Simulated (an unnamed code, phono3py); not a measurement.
# Scattering channels in AlAs (F-43m), one at a time, part 2 of 5

Aim: with force constants in hand, see how mesh, solver, isotopes and boundaries change the conductivity of AlAs.

What experiment has found for this phase:
- thermal conductivity 98 W/m/K near room temperature (given in “Combining the AFLOW GIBBS and Elastic Libraries to efficiently and robustly screen thermo-mechanical properties of solids”, 2017, arXiv:1611.05714)

phono3py 4.10.0; DFT LDA, scalar-relativistic, plane waves, PAW; PAW set soft_1; phono3py on the unnamed code's force constants.

So far, κ at 300 K (W/m/K): step 2 (relaxation-time solution) 76.6; step 4 (isotopes none) 76.6; step 5 (q-mesh of the transport sums 5×5×5) 73.2; step 6 (q-mesh of the transport sums 7×7×7) 61.1.

### 7. Another q-mesh, third order supercell 3×3×3, supercell 6×6×6 (run 3)

The q-mesh of the transport sums changes, with the same scattering terms.

Input file phono3py.yaml:

```yaml
phono3py:
  version: "4.10.0"
  frequency_unit_conversion_factor: 15.633302
  symmetry_tolerance: 1.00000e-05

physical_unit:
  atomic_mass: "AMU"
  length: "angstrom"

space_group:
  type: "F-43m"
  number: 216
  Hall_symbol: "F -4 2 3"

primitive_matrix:
- [  1.000000000000000,  0.000000000000000,  0.000000000000000 ]
- [  0.000000000000000,  1.000000000000000,  0.000000000000000 ]
- [  0.000000000000000,  0.000000000000000,  1.000000000000000 ]

supercell_matrix:
- [   3,   0,   0 ]
- [   0,   3,   0 ]
- [   0,   0,   3 ]

# [primitive_cell block left out]
unit_cell:
  lattice:
  - [     0.000000000000000,     2.814436708000000,     2.814436708000000 ] # a
  - [     2.814436708000000,     0.000000000000000,     2.814436708000000 ] # b
  - [     2.814436708000000,     2.814436708000000,     0.000000000000000 ] # c
  points:
  - symbol: Al # 1
    coordinates: [  0.000000000000000,  0.000000000000000,  0.000000000000000 ]
    mass: 26.981538
    reduced_to: 1
  - symbol: As # 2
    coordinates: [  0.250000000000000,  0.250000000000000,  0.250000000000000 ]
    mass: 74.921595
    reduced_to: 2

# [supercell block left out]
phonon_supercell_matrix:
- [   6,   0,   0 ]
- [   0,   6,   0 ]
- [   0,   0,   6 ]

# [phonon_primitive_cell block left out]
# [phonon_supercell block left out]
nac:
  born_effective_charge:
  - # 1 (Al)
    - [  2.148050712557910,  0.000000000000000,  0.000000000000000 ]
    - [  0.000000000000000,  2.148050712557910,  0.000000000000000 ]
    - [  0.000000000000000,  0.000000000000000,  2.148050712557910 ]
  - # 2 (As)
    - [ -2.148050712557910,  0.000000000000000,  0.000000000000000 ]
    - [  0.000000000000000, -2.148050712557910,  0.000000000000000 ]
    - [  0.000000000000000,  0.000000000000000, -2.148050712557910 ]
  dielectric_constant:
    - [  9.438149166309426,  0.000000000000000,  0.000000000000000 ]
    - [  0.000000000000000,  9.438149166309424,  0.000000000000000 ]
    - [  0.000000000000000,  0.000000000000000,  9.438149166309429 ]
  unit_conversion_factor: 14.399645
```

Started as:

```
phono3py phono3py.yaml --mesh 9 9 9 --br --isotope --ts 100 300 600
```

Log:

```text
[banner, memory and clock lines left out]
Rust backend (phonors) using rayon (8 threads).
Running in phono3py.load mode.
Spglib version 2.8.0
----------------------------- General settings -----------------------------
Run mode: conductivity-RTA
HDF5 data compression filter: gzip
Crystal structure was read from "phono3py.yaml".
Supercell (dim): [3 3 3]
Phonon supercell (dim-fc2): [6 6 6]
Primitive matrix:
  [1. 0. 0.]
  [0. 1. 0.]
  [0. 0. 1.]
Spacegroup: F-43m (216)
Use -v option to watch primitive cell, unit cell, and supercell structures.
[...]
10.208   (  -0.000    6.102   -7.663)    9.795
  10.295   (   0.000  -13.873   -0.748)   13.893
=================== End of collection of collisions ===================
----------- Thermal conductivity (W/m-k) with tetrahedron method -----------
#  T(K)        xx         yy         zz         yz         xz         xy
  100.0     236.201    236.201    236.201     -0.000      0.000      0.000
  300.0      66.881     66.881     66.881     -0.000      0.000      0.000
  600.0      33.055     33.055     33.055     -0.000      0.000      0.000

Thermal conductivity related properties were written into
"kappa-m999.hdf5".
Summary of calculation was written in "phono3py.yaml".
```

Run time: 1.9 s. Hardware: 8 threads of Arm Neoverse V2, shared host; peak memory 0.26 GiB; 3.7 s of CPU time.

κ at 300 K goes from 76.6 in the base run to 66.9 W/(m K).

### 8. Another q-mesh, third order supercell 3×3×3, supercell 6×6×6 (run 4)

The q-mesh of the transport sums changes, with the same scattering terms.

phono3py.yaml is that of step 7.

Started as:

```
phono3py phono3py.yaml --mesh 13 13 13 --br --isotope --ts 100 300 600
```

Log:

```text
[banner, memory and clock lines left out]
Rust backend (phonors) using rayon (8 threads).
Running in phono3py.load mode.
Spglib version 2.8.0
----------------------------- General settings -----------------------------
Run mode: conductivity-RTA
HDF5 data compression filter: gzip
Crystal structure was read from "phono3py.yaml".
Supercell (dim): [3 3 3]
Phonon supercell (dim-fc2): [6 6 6]
Primitive matrix:
  [1. 0. 0.]
  [0. 1. 0.]
  [0. 0. 1.]
Spacegroup: F-43m (216)
Use -v option to watch primitive cell, unit cell, and supercell structures.
[...]
10.174   (  -0.000    3.797   -8.325)    9.150
  10.258   (   0.000   -9.915    0.189)    9.917
=================== End of collection of collisions ===================
----------- Thermal conductivity (W/m-k) with tetrahedron method -----------
#  T(K)        xx         yy         zz         yz         xz         xy
  100.0     302.233    302.233    302.233     -0.000      0.000      0.000
  300.0      77.984     77.984     77.984     -0.000      0.000      0.000
  600.0      38.091     38.091     38.091     -0.000      0.000      0.000

Thermal conductivity related properties were written into
"kappa-m131313.hdf5".
Summary of calculation was written in "phono3py.yaml".
```

Wall time 4 s (8 threads); peak memory 0.26 GiB; 18 s of CPU time.

κ at 300 K goes from 76.6 in the base run to 78.0 W/(m K).

### 9. Another q-mesh, third order supercell 3×3×3, supercell 6×6×6 (run 5)

The q-mesh of the transport sums changes, with the same scattering terms.

phono3py.yaml is that of step 8.

Started as:

```
phono3py phono3py.yaml --mesh 17 17 17 --br --isotope --ts 100 300 600
```

Log:

```text
[banner, memory and clock lines left out]
Rust backend (phonors) using rayon (8 threads).
Running in phono3py.load mode.
Spglib version 2.8.0
----------------------------- General settings -----------------------------
Run mode: conductivity-RTA
HDF5 data compression filter: gzip
Crystal structure was read from "phono3py.yaml".
Supercell (dim): [3 3 3]
Phonon supercell (dim-fc2): [6 6 6]
Primitive matrix:
  [1. 0. 0.]
  [0. 1. 0.]
  [0. 0. 1.]
Spacegroup: F-43m (216)
Use -v option to watch primitive cell, unit cell, and supercell structures.
[...]
10.152   (   0.000    2.489   -7.947)    8.328
  10.244   (   0.000   -7.553    0.092)    7.553
=================== End of collection of collisions ===================
----------- Thermal conductivity (W/m-k) with tetrahedron method -----------
#  T(K)        xx         yy         zz         yz         xz         xy
  100.0     298.257    298.257    298.257     -0.000      0.000      0.000
  300.0      74.978     74.978     74.978     -0.000      0.000      0.000
  600.0      36.641     36.641     36.641     -0.000      0.000      0.000

Thermal conductivity related properties were written into
"kappa-m171717.hdf5".
Summary of calculation was written in "phono3py.yaml".
```

Wall time 12 s (8 threads); peak memory 0.26 GiB; 78 s of CPU time.

W/m/K. Kappa, by row:

| T (K) | xx | yy | zz | yz | xz | xy |
| --- | --- | --- | --- | --- | --- | --- |
| 100 | 298.3 | 298.3 | 298.3 | 0 | 0 | 0 |
| 300 | 74.98 | 74.98 | 74.98 | 0 | 0 | 0 |
| 600 | 36.64 | 36.64 | 36.64 | 0 | 0 | 0 |

κ at 300 K goes from 76.6 in the base run to 75.0 W/(m K).

### 10. Another q-mesh, third order supercell 3×3×3, supercell 6×6×6 (run 6)

The q-mesh of the transport sums changes, with the same scattering terms.

phono3py.yaml is that of step 9.

Started as:

```
phono3py phono3py.yaml --mesh 23 23 23 --br --isotope --ts 100 300 600
```

Log:

```text
[banner, memory and clock lines left out]
Rust backend (phonors) using rayon (8 threads).
Running in phono3py.load mode.
Spglib version 2.8.0
----------------------------- General settings -----------------------------
Run mode: conductivity-RTA
HDF5 data compression filter: gzip
Crystal structure was read from "phono3py.yaml".
Supercell (dim): [3 3 3]
Phonon supercell (dim-fc2): [6 6 6]
Primitive matrix:
  [1. 0. 0.]
  [0. 1. 0.]
  [0. 0. 1.]
Spacegroup: F-43m (216)
Use -v option to watch primitive cell, unit cell, and supercell structures.
[...]
10.116   (  -3.612    5.111   -0.000)    6.259
  10.248   (  -3.312   -7.586    0.000)    8.277
=================== End of collection of collisions ===================
----------- Thermal conductivity (W/m-k) with tetrahedron method -----------
#  T(K)        xx         yy         zz         yz         xz         xy
  100.0     315.742    315.742    315.742     -0.000     -0.000      0.000
  300.0      79.697     79.697     79.697     -0.000     -0.000      0.000
  600.0      38.848     38.848     38.848     -0.000     -0.000      0.000

Thermal conductivity related properties were written into
"kappa-m232323.hdf5".
Summary of calculation was written in "phono3py.yaml".
```

Elapsed: 61 s, on 8 threads; peak memory 0.26 GiB.

κ at 300 K goes from 76.6 in the base run to 79.7 W/(m K).

### 11. Mesh convergence

This step: DFT LDA, scalar-relativistic, plane waves, PAW; PAW set soft_1 (phono3py 4.10.0).

Series, by row:

| mesh points along each axis | kappa at 100 K (W/m/K) | kappa at 300 K (W/m/K) | kappa at 600 K (W/m/K) | seconds |
| --- | --- | --- | --- | --- |
| 5 | 197.3 | 73.21 | 37.25 | 1.62 |
| 7 | 204.4 | 61.06 | 30.37 | 1.69 |
| 9 | 236.2 | 66.88 | 33.06 | 1.93 |
| 13 | 302.2 | 77.98 | 38.09 | 3.96 |
| 17 | 298.3 | 74.98 | 36.64 | 12.14 |
| 23 | 315.7 | 79.7 | 38.85 | 60.6 |

### 12. Boundary scattering, third order supercell 3×3×3, supercell 6×6×6

A boundary term v/L is added to each rate, a simple model of grains or a thin sample.

This step: DFT LDA, scalar-relativistic, plane waves, PAW; PAW set soft_1; phono3py on the unnamed code's force constants (phono3py 4.10.0).

phono3py.yaml is that of step 10.

Started as:

```
phono3py phono3py.yaml --mesh 19 19 19 --br --isotope --boundary-mfp 0.3 --ts 50 100 150 200 300 400 500 600 800
```

Log:

```text
[banner, memory and clock lines left out]
Rust backend (phonors) using rayon (8 threads).
Running in phono3py.load mode.
Spglib version 2.8.0
----------------------------- General settings -----------------------------
Run mode: conductivity-RTA
HDF5 data compression filter: gzip
Crystal structure was read from "phono3py.yaml".
Supercell (dim): [3 3 3]
Phonon supercell (dim-fc2): [6 6 6]
Primitive matrix:
  [1. 0. 0.]
  [0. 1. 0.]
  [0. 0. 1.]
Spacegroup: F-43m (216)
Use -v option to watch primitive cell, unit cell, and supercell structures.
NAC parameters were read from "phono3py.yaml".
fc3 was read from "fc3.hdf5".
fc2 was read from "fc2.hdf5".
----------------------------- Force constants ------------------------------
Max drift of fc3: 0.00000000 (zzz) 0.00000000 (zzz) 0.00000000 (zzz)
Max drift of fc2: -0.00000000 (zz) -0.00000000 (zz)
--------------------------- Calculation settings ---------------------------
Non-analytical term correction (NAC): True
NAC unit conversion factor:  14.39964
BZ integration: Tetrahedron-method
Temperature:  50.0  100.0  150.0  200.0  300.0 ... 800.0
Cutoff frequency: 0.01
Mesh sampling: [ 19 19 19 ]
Generating grid system ... [ 19 19 19 ]
fc3-r2q-transformation over three atoms: True
--------------------------- Phonon calculations ----------------------------
  PRB 50, 13035(R) (1994), PRB 55, 10355 (1997)
  G-cutoff distance: 1.17, Number of G-points: 307, Lambda: 0.37
Running harmonic phonon calculations...
-------------------- Lattice thermal conductivity (RTA) --------------------
Running heat capacity calculations...
Running velocity calculations...
Running isotope scattering calculations with tetrahedron method...
======================= Grid point 0 (1/220) =======================
q-point: ( 0.00  0.00  0.00)
Boundary mean free path (micrometer): 0.30000
Mass variance parameters: 0.00e+00 0.00e+00
Number of triplets: 220
Frequency     group velocity (x, y, z)     |gv|
  -0.000   (   0.000    0.000    0.000)    0.000
  -0.000   (   0.000    0.000    0.000)    0.000
   0.000   (   0.000    0.000    0.000)    0.000
  10.749   (   0.000    0.000    0.000)    0.000
  10.749   (   0.000    0.000    0.000)    0.000
  10.749   (   0.000    0.000   -0.000)    0.000
======================= Grid point 1 (2/220) =======================
q-point: ( 0.05  0.00  0.00)
Boundary mean free path (micrometer): 0.30000
Mass variance parameters: 0.00e+00 0.00e+00
Number of triplets: 670
Frequency     group velocity (x, y, z)     |gv|
   0.469   ( -16.473   16.473   16.473)   28.531
   0.469   ( -16.473   16.473   16.473)   28.531
   1.026   ( -36.045   36.045   36.045)   62.431
  10.730   (   1.355   -1.355   -1.355)    2.347
  10.730   (   1.355   -1.355   -1.355)    2.347
  11.824   (   0.618   -0.618   -0.618)    1.071
[217 grid points left out]
======================= Grid point 1647 (220/220) =======================
q-point: (-0.26  0.47  0.21)
Boundary mean free path (micrometer): 0.30000
Mass variance parameters: 0.00e+00 0.00e+00
Number of triplets: 1810
Frequency     group velocity (x, y, z)     |gv|
   3.641   (  10.204    4.465   -0.000)   11.138
   3.959   (  -5.456    1.110    0.000)    5.567
   5.819   (   0.378   -2.165    0.000)    2.198
  10.023   (   4.693   -0.372   -0.000)    4.707
  10.117   (  -3.032    5.741   -0.000)    6.492
  10.260   (  -4.224   -8.706    0.000)    9.677
=================== End of collection of collisions ===================
----------- Thermal conductivity (W/m-k) with tetrahedron method -----------
#  T(K)        xx         yy         zz         yz         xz         xy
   50.0      60.523     60.523     60.523     -0.000      0.000      0.000
  100.0      67.568     67.568     67.568     -0.000      0.000      0.000
  150.0      59.103     59.103     59.103     -0.000      0.000      0.000
  200.0      51.559     51.559     51.559     -0.000      0.000      0.000
  300.0      40.763     40.763     40.763     -0.000      0.000      0.000
  400.0      33.710     33.710     33.710     -0.000      0.000      0.000
  500.0      28.791     28.791     28.791     -0.000      0.000      0.000
  600.0      25.168     25.168     25.168     -0.000      0.000      0.000
  800.0      20.175     20.175     20.175     -0.000      0.000      0.000

Thermal conductivity related properties were written into
"kappa-m191919.hdf5".
Summary of calculation was written in "phono3py.yaml".
```

Wall time 21 s (8 threads); peak memory 0.26 GiB; 2.4 min of CPU time.

This step gave:

- κ at 300 K: 40.76 W/m/K
- κ xx, yy, zz at 300 K: 40.76, 40.76, 40.76 W/m/K

W/m/K. Kappa, by row:

| T (K) | xx | yy | zz | yz | xz | xy |
| --- | --- | --- | --- | --- | --- | --- |
| 50 | 60.52 | 60.52 | 60.52 | 0 | 0 | 0 |
| 100 | 67.57 | 67.57 | 67.57 | 0 | 0 | 0 |
| 150 | 59.1 | 59.1 | 59.1 | 0 | 0 | 0 |
| 200 | 51.56 | 51.56 | 51.56 | 0 | 0 | 0 |
| 300 | 40.76 | 40.76 | 40.76 | 0 | 0 | 0 |
| 400 | 33.71 | 33.71 | 33.71 | 0 | 0 | 0 |
| 500 | 28.79 | 28.79 | 28.79 | 0 | 0 | 0 |
| 600 | 25.17 | 25.17 | 25.17 | 0 | 0 | 0 |
| 800 | 20.18 | 20.18 | 20.18 | 0 | 0 | 0 |

κ at 300 K goes from 76.6 in the base run to 40.8 W/(m K).

### 13. Boundary scattering, third order supercell 3×3×3, supercell 6×6×6 (run 2)

A boundary term v/L is added to each rate, a simple model of grains or a thin sample.

phono3py.yaml is that of step 12.

Started as:

```
phono3py phono3py.yaml --mesh 19 19 19 --br --isotope --boundary-mfp 100 --ts 50 100 150 200 300 400 500 600 800
```

Log:

```text
[banner, memory and clock lines left out]
Rust backend (phonors) using rayon (8 threads).
Running in phono3py.load mode.
Spglib version 2.8.0
----------------------------- General settings -----------------------------
Run mode: conductivity-RTA
HDF5 data compression filter: gzip
Crystal structure was read from "phono3py.yaml".
Supercell (dim): [3 3 3]
Phonon supercell (dim-fc2): [6 6 6]
Primitive matrix:
  [1. 0. 0.]
  [0. 1. 0.]
  [0. 0. 1.]
Spacegroup: F-43m (216)
Use -v option to watch primitive cell, unit cell, and supercell structures.
[...]
----------- Thermal conductivity (W/m-k) with tetrahedron method -----------
#  T(K)        xx         yy         zz         yz         xz         xy
   50.0     779.328    779.328    779.328     -0.000      0.000      0.000
  100.0     286.331    286.331    286.331     -0.000      0.000      0.000
  150.0     166.699    166.699    166.699     -0.000      0.000      0.000
[...]
600.0      37.347     37.347     37.347     -0.000      0.000      0.000
  800.0      27.942     27.942     27.942     -0.000      0.000      0.000

Thermal conductivity related properties were written into
"kappa-m191919.hdf5".
Summary of calculation was written in "phono3py.yaml".
```

It took 20 s on 8 threads; peak memory 0.26 GiB.

Numbers from this step:

| Quantity | Value |
| --- | --- |
| κ at 300 K | 76.16 W/m/K |
| κ xx, yy, zz at 300 K | 76.16, 76.16, 76.16 W/m/K |

W/m/K. Kappa, by row:

| T (K) | xx | yy | zz | yz | xz | xy |
| --- | --- | --- | --- | --- | --- | --- |
| 50 | 779.3 | 779.3 | 779.3 | 0 | 0 | 0 |
| 100 | 286.3 | 286.3 | 286.3 | 0 | 0 | 0 |
| 150 | 166.7 | 166.7 | 166.7 | 0 | 0 | 0 |
| 200 | 118.5 | 118.5 | 118.5 | 0 | 0 | 0 |
| 300 | 76.16 | 76.16 | 76.16 | 0 | 0 | 0 |
| 400 | 56.45 | 56.45 | 56.45 | 0 | 0 | 0 |
| 500 | 44.93 | 44.93 | 44.93 | 0 | 0 | 0 |
| 600 | 37.35 | 37.35 | 37.35 | 0 | 0 | 0 |
| 800 | 27.94 | 27.94 | 27.94 | 0 | 0 | 0 |

κ at 300 K goes from 76.6 in the base run to 76.2 W/(m K).

### 14. Direct solution of the linearised equation, third order supercell 3×3×3, supercell 6×6×6

Solving the linearised equation directly keeps the heat that normal processes pass on between modes; it is dearer, so the mesh may be smaller.

phono3py.yaml is that of step 13.

Started as:

```
phono3py phono3py.yaml --mesh 19 19 19 --lbte --isotope --ts 100 300 600
```

Log:

```text
[banner, memory and clock lines left out]
Rust backend (phonors) using rayon (8 threads).
Running in phono3py.load mode.
Spglib version 2.8.0
----------------------------- General settings -----------------------------
Run mode: conductivity-LBTE
HDF5 data compression filter: gzip
Crystal structure was read from "phono3py.yaml".
Supercell (dim): [3 3 3]
Phonon supercell (dim-fc2): [6 6 6]
Primitive matrix:
  [1. 0. 0.]
  [0. 1. 0.]
  [0. 0. 1.]
Spacegroup: F-43m (216)
Use -v option to watch primitive cell, unit cell, and supercell structures.
NAC parameters were read from "phono3py.yaml".
fc3 was read from "fc3.hdf5".
fc2 was read from "fc2.hdf5".
----------------------------- Force constants ------------------------------
Max drift of fc3: 0.00000000 (zzz) 0.00000000 (zzz) 0.00000000 (zzz)
Max drift of fc2: -0.00000000 (zz) -0.00000000 (zz)
--------------------------- Calculation settings ---------------------------
Non-analytical term correction (NAC): True
NAC unit conversion factor:  14.39964
BZ integration: Tetrahedron-method
Temperatures: 100.0  300.0  600.0
Cutoff frequency: 0.01
Mesh sampling: [ 19 19 19 ]
Generating grid system ... [ 19 19 19 ]
fc3-r2q-transformation over three atoms: True
--------------------------- Phonon calculations ----------------------------
  PRB 50, 13035(R) (1994), PRB 55, 10355 (1997)
  G-cutoff distance: 1.17, Number of G-points: 307, Lambda: 0.37
Running harmonic phonon calculations...
------------------- Lattice thermal conductivity (LBTE) -------------------
Running heat capacity calculations...
Running velocity calculations...
Running isotope scattering calculations with tetrahedron method...
======================= Grid point 0 (1/220) =======================
q-point: ( 0.00  0.00  0.00)
Boundary mean free path (millimeter): 1000.000
Mass variance parameters: 0.00e+00 0.00e+00
Number of triplets: 220
Frequency     group velocity (x, y, z)     |gv|
  -0.000   (   0.000    0.000    0.000)    0.000
  -0.000   (   0.000    0.000    0.000)    0.000
   0.000   (   0.000    0.000    0.000)    0.000
[...]
======================= Grid point 1 (2/220) =======================
q-point: ( 0.05  0.00  0.00)
Boundary mean free path (millimeter): 1000.000
Mass variance parameters: 0.00e+00 0.00e+00
Number of triplets: 670
Frequency     group velocity (x, y, z)     |gv|
[...]
[217 grid points left out]
======================= Grid point 1647 (220/220) =======================
q-point: (-0.26  0.47  0.21)
Boundary mean free path (millimeter): 1000.000
Mass variance parameters: 0.00e+00 0.00e+00
Number of triplets: 1810
Frequency     group velocity (x, y, z)     |gv|
[...]
10.117   (  -3.032    5.741   -0.000)    6.492
  10.260   (  -4.224   -8.706    0.000)    9.677
=================== End of collection of collisions ===================
- Collision matrix shape (1, 3, 220, 6, 3, 220, 6, 3)
- Averaging collision matrix elements by phonon degeneracy [0.063s]
- Making collision matrix symmetric (Rust) [0.008s]
Diagonalize by scipy.linalg.lapack.dsyev sum=6.1e+00 d=-1.8e-15 [74.889s]
Pinv by ignoring 1026/3960 dims under abs(eig)<1.0e-08 (np.dot) [0.012s]
----------- Thermal conductivity (W/m-k) with tetrahedron method -----------
#  T(K)        xx         yy         zz         yz         xz         xy
  100.0     295.184    295.184    295.184     -0.000      0.000      0.000
  (RTA)     301.098    301.098    301.098     -0.000      0.000      0.000
Diagonalize by scipy.linalg.lapack.dsyev
```

Wall time 2.6 min (8 threads); peak memory 0.49 GiB.

The run was cut off at its time limit.

[end of part 2 of 5]

[Logs are printed without paths, hosts, clocks, repeated set-up lines and the standing remarks that a program may print on its own settings, such as how far it seeks lower states.]

[Hosts, paths, dates, database ids (printed as entryN), source tags and the programs' standing remarks are cut or masked in the printed files.]

[A step with changed settings may run another functional than the one named; its input shows which.]

[Pressures of single members of a volume series are the stress at the run's cutoff; with an incomplete basis they can lie off −dE/dV of the same runs, and they are not shown converged.]
